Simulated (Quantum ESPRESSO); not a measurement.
## HfO2 (Fm-3m): what a setting does to the phonons

Aim: how the phonons of HfO2 (Fm-3m) move with one setting, and at what cost.

Main program and level: Quantum ESPRESSO 7.5; DFT LDA, scalar-relativistic, plane waves, PseudoDojo norm-conserving pseudopotentials.

## (1) Set-up

Symmetry: Fm-3m, No. 225, cubic system. The conventional cell has a = 5.115 Å, b = 5.115 Å, c = 5.115 Å, α = 90.00°, β = 90.00°, γ = 90.00°. Hf has 8 O at 2.21 Å nearest. Nearest to O lie 4 Hf at 2.21 Å. Farther neighbours and most contacts between anions are not listed.

As a file:

```
CELL_PARAMETERS angstrom
-2.55750 0.00000 2.55750
0.00000 2.55750 2.55750
-2.55750 2.55750 0.00000
ATOMIC_POSITIONS crystal
Hf 0.00000 0.00000 0.00000
O 0.75000 0.75000 0.75000
O 0.25000 0.25000 0.25000
```

## (2) A probe with smearing

A cheap run with smearing and empty bands tells whether the crystal has a gap, which decides between fixed occupations and smearing later on.

Contents of probe.in:

```
 &control
    calculation='scf',
    prefix='x',
    outdir='./tmp',
    pseudo_dir='./pseudo',
    tprnfor=.true.,
    tstress=.true.,
    verbosity='high',
 /
 &system
    ibrav=2,
    celldm(1)=9.66594913,
    nat=3,
    ntyp=2,
    ecutwfc=92.0,
    occupations='smearing',
    smearing='gaussian',
    degauss=0.01,
 /
 &electrons
    conv_thr=1.0d-07,
    mixing_beta=0.7,
    electron_maxstep=100,
 /
ATOMIC_SPECIES
 Hf    178.4900  Hf.upf
 O      15.9990  O.upf
ATOMIC_POSITIONS crystal
 Hf     0.000000000   0.000000000   0.000000000
 O      0.750000000   0.750000000   0.750000000
 O      0.250000000   0.250000000   0.250000000
K_POINTS automatic
 6 6 6 0 0 0
```

Started as:

```
OMP_NUM_THREADS=1 mpirun -n 8 pw.x -nk 8 -in probe.in > probe.out
```

The program printed:

```text
[banners, grids, parts of the stress and lines that vanish by symmetry left out]
Program PWSCF v.7.5
     bravais-lattice index     =            2
     lattice parameter (alat)  =       9.6659  a.u.
[...]
kinetic-energy cutoff     =      92.0000  Ry
     charge density cutoff     =     368.0000  Ry
     scf convergence threshold =      1.0E-07
[...]
Exchange-correlation= SLA  PW   NOGX NOGC
                           (   1   4   0   0   0   0   0)
[...]
48 Sym. Ops., with inversion, found
[...]
(     0          1          0      )
                  (     0          0          1      )
[...]
(  0.0000000  1.0000000  0.0000000 )
                  (  0.0000000  0.0000000  1.0000000 )
[...]
(     1          0         -1      )
                  (     0          0         -1      )
[...]
(     0          1         -1      )
                  (     0          1          0      )
[...]
( -1.0000000  0.0000000  0.0000000 )
                  (  0.0000000  1.0000000  0.0000000 )
[...]
number of k points=    16  Gaussian smearing, width (Ry)=  0.0100
[...]
End of self-consistent calculation
[...]
the Fermi energy is    13.6937 ev
!    total energy              =    -179.40504946 Ry
[...]
convergence has been achieved in  11 iterations
[...]
atom    1 type  1   force =     0.00000000    0.00000000    0.00000000
     atom    2 type  2   force =     0.00000000    0.00000000   -0.00000000
     atom    3 type  2   force =     0.00000000    0.00000000    0.00000000
[...]
Total force =     0.000000     Total SCF correction =     0.000000
[...]
total   stress  (Ry/bohr**3)                   (kbar)     P=     -220.37
[...]
XML data file, charge density, pseudopotentials, collected wavefunctions

   JOB DONE.
```

Wall time 3.9 s (8 MPI ranks of Arm Neoverse V1, shared host); 31 s of CPU time.

Read from the output:

* volume per atom: 11.15 Å³
* pressure: -22.04 GPa
* gap on the k-mesh: 3.559 eV

A gap of 3.6 eV opens on this mesh, so the crystal is taken as an insulator; the start stands at -22 GPa.

## (3) Relaxing the cell and atoms

The relaxation runs at a cutoff a fifth above that of the response, since stress converges more slowly with the basis than frequencies do. Forces and stress are brought to rest with tight thresholds.

Contents of relax.in:

```
 &control
    calculation='vc-relax',
    prefix='x',
    outdir='./tmp',
    pseudo_dir='./pseudo',
    tprnfor=.true.,
    tstress=.true.,
    forc_conv_thr=2.0d-05,
    etot_conv_thr=1.0d-07,
    nstep=40,
 /
 &system
    ibrav=2,
    celldm(1)=9.66594913,
    nat=3,
    ntyp=2,
    ecutwfc=110,
    occupations='fixed',
    nbnd=14,
 /
 &electrons
    conv_thr=1.0d-11,
    mixing_beta=0.7,
    electron_maxstep=100,
 /
 &ions
 /
 &cell
    press_conv_thr=0.2,
 /
ATOMIC_SPECIES
 Hf    178.4900  Hf.upf
 O      15.9990  O.upf
ATOMIC_POSITIONS crystal
 Hf     0.000000000   0.000000000   0.000000000
 O      0.750000000   0.750000000   0.750000000
 O      0.250000000   0.250000000   0.250000000
K_POINTS automatic
 8 8 8 0 0 0
```

Started as:

```
OMP_NUM_THREADS=1 mpirun -n 8 pw.x -nk 8 -in relax.in > relax.out
```

The program printed:

```text
[banners, grids, parts of the stress and lines that vanish by symmetry left out]
[banner, memory and clock lines left out]
Program PWSCF v.7.5

[...]
kinetic-energy cutoff     =     110.0000  Ry
     charge density cutoff     =     440.0000  Ry
     scf convergence threshold =      1.0E-11
[...]
energy convergence thresh.=      1.0E-07
     force convergence thresh. =      2.0E-05
     press convergence thresh. =      2.0E-01
     Exchange-correlation= SLA  PW   NOGX NOGC
                           (   1   4   0   0   0   0   0)
[...]
48 Sym. Ops., with inversion, found
[...]
number of k points=    29
[...]
End of self-consistent calculation
[...]
highest occupied, lowest unoccupied level (ev):    11.5133   15.0736
!    total energy              =    -179.40507603 Ry
[...]
convergence has been achieved in  29 iterations
[...]
atom    1 type  1   force =    -0.00000000   -0.00000000    0.00000000
     atom    2 type  2   force =     0.00000000    0.00000000   -0.00000000
     atom    3 type  2   force =     0.00000000    0.00000000    0.00000000
     Total force =     0.000000     Total SCF correction =     0.000000
[...]
total   stress  (Ry/bohr**3)                   (kbar)     P=     -220.17
[...]
number of bfgs steps    =   0
[...]
CELL_PARAMETERS (alat=  9.66594913)
[...]
ATOMIC_POSITIONS (crystal)
Hf               0.0000000000        0.0000000000       -0.0000000000
O                0.7500000000        0.7500000000        0.7500000000
O                0.2500000000        0.2500000000        0.2500000000
[...]
New effective cutoffs (rho, wfc):  474.27  118.71
[...]
End of self-consistent calculation
[...]
highest occupied, lowest unoccupied level (ev):    13.4634   17.3201
!    total energy              =    -179.41992425 Ry
[...]
convergence has been achieved in  10 iterations
[...]
atom    1 type  1   force =    -0.00000000   -0.00000000   -0.00000000
     atom    2 type  2   force =     0.00000000   -0.00000000    0.00000000
     atom    3 type  2   force =    -0.00000000    0.00000000   -0.00000000
     Total force =     0.000000     Total SCF correction =     0.000000
[...]
total   stress  (Ry/bohr**3)                   (kbar)     P=       71.12
[...]
number of bfgs steps    =   1
[...]
CELL_PARAMETERS (alat=  9.66594913)
[...]
ATOMIC_POSITIONS (crystal)
Hf               0.0000000000       -0.0000000000        0.0000000000
[...]
New effective cutoffs (rho, wfc):  465.89  116.61
[...]
End of self-consistent calculation
[...]
highest occupied, lowest unoccupied level (ev):    12.9894   16.7772
!    total energy              =    -179.42101348 Ry
[...]
convergence has been achieved in  10 iterations
[...]
atom    1 type  1   force =     0.00000000    0.00000000   -0.00000000
     atom    2 type  2   force =     0.00000000   -0.00000000    0.00000000
     atom    3 type  2   force =    -0.00000000    0.00000000   -0.00000000
     Total force =     0.000000     Total SCF correction =     0.000000
[...]
total   stress  (Ry/bohr**3)                   (kbar)     P=      -10.51
[...]
number of bfgs steps    =   2
[...]
CELL_PARAMETERS (alat=  9.66594913)
[...]
ATOMIC_POSITIONS (crystal)
[...]
New effective cutoffs (rho, wfc):  466.97  116.88
[...]
End of self-consistent calculation
[...]
highest occupied, lowest unoccupied level (ev):    13.0505   16.8473
!    total energy              =    -179.42104021 Ry
[...]
convergence has been achieved in   8 iterations
[...]
atom    1 type  1   force =    -0.00000000   -0.00000000    0.00000000
     atom    2 type  2   force =    -0.00000000   -0.00000000    0.00000000
     atom    3 type  2   force =     0.00000000    0.00000000    0.00000000
     Total force =     0.000000     Total SCF correction =     0.000000
[...]
total   stress  (Ry/bohr**3)                   (kbar)     P=       -0.39
[...]
number of bfgs steps    =   3
[...]
CELL_PARAMETERS (alat=  9.66594913)
[...]
ATOMIC_POSITIONS (crystal)
[...]
New effective cutoffs (rho, wfc):  467.02  116.89
[...]
End of self-consistent calculation
[...]
highest occupied, lowest unoccupied level (ev):    13.0529   16.8500
!    total energy              =    -179.42104024 Ry
[...]
convergence has been achieved in   6 iterations
[...]
atom    1 type  1   force =     0.00000000   -0.00000000    0.00000000
     atom    2 type  2   force =     0.00000000    0.00000000   -0.00000000
     atom    3 type  2   force =     0.00000000    0.00000000    0.00000000
     Total force =     0.000000     Total SCF correction =     0.000000
[...]
total   stress  (Ry/bohr**3)                   (kbar)     P=        0.00
[...]
bfgs converged in   5 scf cycles and   4 bfgs steps
[...]
End of BFGS Geometry Optimization
     Final enthalpy           =    -179.4210402441 Ry
     File ./tmp/x.bfgs deleted, as requested
[...]
CELL_PARAMETERS (alat=  9.66594913)
[...]
ATOMIC_POSITIONS (crystal)
[...]
O                0.7500000000        0.7500000000        0.7500000000
O                0.2500000000        0.2500000000        0.2500000000
[...]
Final scf calculation at the relaxed structure.
[...]
kinetic-energy cutoff     =     110.0000  Ry
     charge density cutoff     =     440.0000  Ry
     scf convergence threshold =      1.0E-13
[...]
press convergence thresh. =      2.0E-01
     Exchange-correlation= SLA  PW   NOGX NOGC
                           (   1   4   0   0   0   0   0)
[...]
48 Sym. Ops., with inversion, found
[...]
number of k points=    29
[...]
End of self-consistent calculation
[...]
highest occupied, lowest unoccupied level (ev):    13.0529   16.8500
!    total energy              =    -179.42103545 Ry
[...]
convergence has been achieved in  15 iterations
[...]
atom    1 type  1   force =    -0.00000000   -0.00000000    0.00000000
     atom    2 type  2   force =    -0.00000000   -0.00000000    0.00000000
     atom    3 type  2   force =     0.00000000    0.00000000   -0.00000000
     Total force =     0.000000     Total SCF correction =     0.000000
[...]
total   stress  (Ry/bohr**3)                   (kbar)     P=        0.01
[...]
XML data file, charge density, pseudopotentials, collected wavefunctions
```

Wall time 44 s (8 MPI ranks).

The steps of the relaxation:

| step | energy less that of the first step (eV) | largest force (eV/Å) | pressure (GPa) | volume (Å³) |
| --- | --- | --- | --- | --- |
| 1 | 0.0000 | 0.0000 | -22.02 | 33.46 |
| 2 | -0.2020 | 0.0000 | 7.11 | 29.84 |
| 3 | -0.2168 | 0.0000 | -1.05 | 30.65 |
| 4 | -0.2172 | 0.0000 | -0.04 | 30.54 |
| 5 | -0.2172 | 0.0000 | 0.00 | 30.54 |
| 6 | -0.2171 | 0.0000 | 0.00 | 30.54 |

| conventional cell, symmetrised | before | after | change |
| --- | --- | --- | --- |
| a (Å) | 5.115 | 4.962 | -3.0 % |
| b (Å) | 5.115 | 4.962 | -3.0 % |
| c (Å) | 5.115 | 4.962 | -3.0 % |
| volume (Å³/atom) | 11.15 | 10.18 | -8.7 % |

The relaxed structure:

```cif
data_structure
_symmetry_space_group_name_H-M 'P 1'
_symmetry_Int_Tables_number 1
_cell_length_a 3.5085
_cell_length_b 3.5085
_cell_length_c 3.5085
_cell_angle_alpha 60.000
_cell_angle_beta 60.000
_cell_angle_gamma 60.000
_cell_volume 30.54
loop_
_atom_site_label
_atom_site_type_symbol
_atom_site_fract_x
_atom_site_fract_y
_atom_site_fract_z
_atom_site_occupancy
Hf1 Hf 0.00000 0.00000 0.00000 1
O2 O 0.75000 0.75000 0.75000 1
O3 O 0.25000 0.25000 0.25000 1
```

The last row of the table of steps is pw.x's closing run on a basis chosen anew for the final cell, so its energy can jump.

Read from the output:

```
volume per atom   : 10.18 Å³
pressure          : 0.001 GPa
gap on the k-mesh : 3.797 eV
```

The volume changes by -8.7 % from the cell with which this run began.

## (4) Self-consistent run for the response

The response is built on this ground state, so it is converged far tighter than an energy would need. With a gap, occupations are fixed, which also allows the response to an electric field.

Contents of scf.in:

```
 &control
    calculation='scf',
    prefix='x',
    outdir='./tmp',
    pseudo_dir='./pseudo',
    tprnfor=.true.,
    tstress=.true.,
 /
 &system
    ibrav=2,
    celldm(1)=9.37628227,
    nat=3,
    ntyp=2,
    ecutwfc=92.0,
    occupations='fixed',
    nbnd=14,
 /
 &electrons
    conv_thr=1.0d-12,
    mixing_beta=0.7,
    electron_maxstep=100,
 /
ATOMIC_SPECIES
 Hf    178.4900  Hf.upf
 O      15.9990  O.upf
ATOMIC_POSITIONS crystal
 Hf     0.000000000   0.000000000   0.000000000
 O      0.750000000   0.750000000   0.750000000
 O      0.250000000   0.250000000   0.250000000
K_POINTS automatic
 8 8 8 0 0 0
```

Started as:

```
OMP_NUM_THREADS=1 mpirun -n 8 pw.x -nk 8 -in scf.in > scf.out
```

The program printed:

```text
[banners, grids, parts of the stress and lines that vanish by symmetry left out]
[banner, memory and clock lines left out]
Program PWSCF v.7.5

[...]
kinetic-energy cutoff     =      92.0000  Ry
     charge density cutoff     =     368.0000  Ry
     scf convergence threshold =      1.0E-12
[...]
Exchange-correlation= SLA  PW   NOGX NOGC
                           (   1   4   0   0   0   0   0)
[...]
48 Sym. Ops., with inversion, found
[...]
number of k points=    29
[...]
End of self-consistent calculation
[...]
highest occupied, lowest unoccupied level (ev):    13.0529   16.8501
!    total energy              =    -179.42100938 Ry
[...]
convergence has been achieved in  17 iterations
[...]
atom    1 type  1   force =     0.00000000    0.00000000   -0.00000000
     atom    2 type  2   force =     0.00000000    0.00000000   -0.00000000
     atom    3 type  2   force =    -0.00000000   -0.00000000    0.00000000
     Total force =     0.000000     Total SCF correction =     0.000000
[...]
total   stress  (Ry/bohr**3)                   (kbar)     P=       -0.02
[...]
XML data file, charge density, pseudopotentials, collected wavefunctions
```

Run time: 9.5 s. Hardware: 8 MPI ranks; 75 s of CPU time.

Read from the output:

```yaml
pressure: -0.002 GPa
```

The cell stands at -0.002 GPa, close enough for phonons.

[end of part 1 of 4]

[Host names and launcher messages were left out of these logs when they were recorded.]

[Logs are printed without paths, hosts, clocks, repeated set-up lines and the standing remarks that a program may print on its own settings, such as how far it seeks lower states.]

[Hosts, paths, dates, database ids (printed as entryN), source tags and the programs' standing remarks are cut or masked in the printed files.]
